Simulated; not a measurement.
## CuPd (Skaergaardite, Pm-3m): vibrational entropy S against temperature, fitted and tested on a withheld row

The database entry behind the starting cell differs from later determinations by our own check (about 0.35 % long), so it need not match the best structure at ambient conditions.

System: CuPd (Skaergaardite, Pm-3m), 1 Cu and 1 Pd in the cell. Cell as run: a = 2.961, b = 2.961, c = 2.961 Å, angles 90.0, 90.0, 90.0°, 2 atoms. From the study “CuPd (Skaergaardite, Pm-3m): phonons and vibrational spectra”.

Method: DFT PBEsol, scalar-relativistic, plane waves, PAW. Settings shared by all rows: cutoff 420 eV, 16×16×16 k-mesh, 4×4×4 q-mesh, Methfessel-Paxton occupations, smearing width 0.2 eV. The phonon runs are without spin polarisation, although the cell has an odd electron count. These are harmonic frequencies at zero temperature: anharmonic shifts, linewidths and thermal expansion are left out.

Harmonic thermodynamic functions per atom, from the density of states. Interpolated from a 4×4×4 q mesh.

Results; the value marked ? is withheld:

| temperature (K) | vibrational entropy S (J/mol-atom/K) |
| --- | --- |
| 0 | 0.00 |
| 50 | 3.43 |
| 100 | 11.51 |
| 200 | 25.08 |
| 300 | 34.38 |
| 400 | 41.26 |
| 500 | 46.69 |
| 600 | ? |
| 700 | 54.96 |
| 800 | 58.26 |
| 900 | 61.18 |
| 1000 | 63.80 |

Q: What vibrational entropy S should the row at temperature = 600 K hold? Fit a suitable law to the other rows.

**Law.** At high temperature the harmonic entropy is S = 3R [ln(T/θ₀) + 1] + b/T², with kθ₀ the geometric mean of ħω, so S − 3R ln T is a straight line in 1/T² (3R = 24.943 J/(mol K), T in K). Only rows from 300 K up are used. In symbols, S − 3R ln T = c0 + c1 (10⁴/T²), with vibrational entropy S in J/mol-atom/K.

**Fit.** Least squares on 7 rows: the means are 0.0388556 for 10⁴/T² and -108.332 for S − 3R ln T; the sums about the means are Sxx = 0.00819644 and Sxy = 0.0499626. So c1 = Sxy/Sxx = 6.0956 and c0 = -108.332 − c1 × 0.0388556 = -108.569.

| temperature (K) | 10⁴/T² | S − 3R ln T | computed | fit | computed − fit |
| --- | --- | --- | --- | --- | --- |
| 300 | 0.11111 | -107.8917 | 34.38 | 34.380 | 0.000 |
| 400 | 0.0625 | -108.1875 | 41.26 | 41.259 | 0.001 |
| 500 | 0.04 | -108.3235 | 46.69 | 46.688 | 0.002 |
| 700 | 0.020408 | -108.4462 | 54.96 | 54.962 | -0.002 |
| 800 | 0.015625 | -108.4769 | 58.26 | 58.263 | -0.003 |
| 900 | 0.012346 | -108.4949 | 61.18 | 61.181 | -0.001 |
| 1000 | 0.01 | -108.5029 | 63.80 | 63.795 | 0.005 |

The intercept is 3R (1 − ln θ₀), so θ₀ = exp(1 − c0/3R) = 211 K, or 147 cm⁻¹.

**Prediction.** At temperature = 600 K, 10⁴/T² = 0.027778, the fit gives S − 3R ln T = -108.3997, so the law predicts 51.161 J/mol-atom/K. The computed value is 51.16 J/mol-atom/K, within one unit of its last digit of the prediction. The row lies between fitted rows, so this is an interpolation.

Run time: 9.8 min on 4 threads of Arm Neoverse V1, shared host (DFPT phonons, PBEsol, CuPd, 2 atoms, k-mesh 16×16×16, cutoff 420 eV, q-mesh 4×4×4).

[Hosts, paths, dates, database ids (printed as entryN), source tags and the programs' standing remarks are cut or masked in the printed files.]
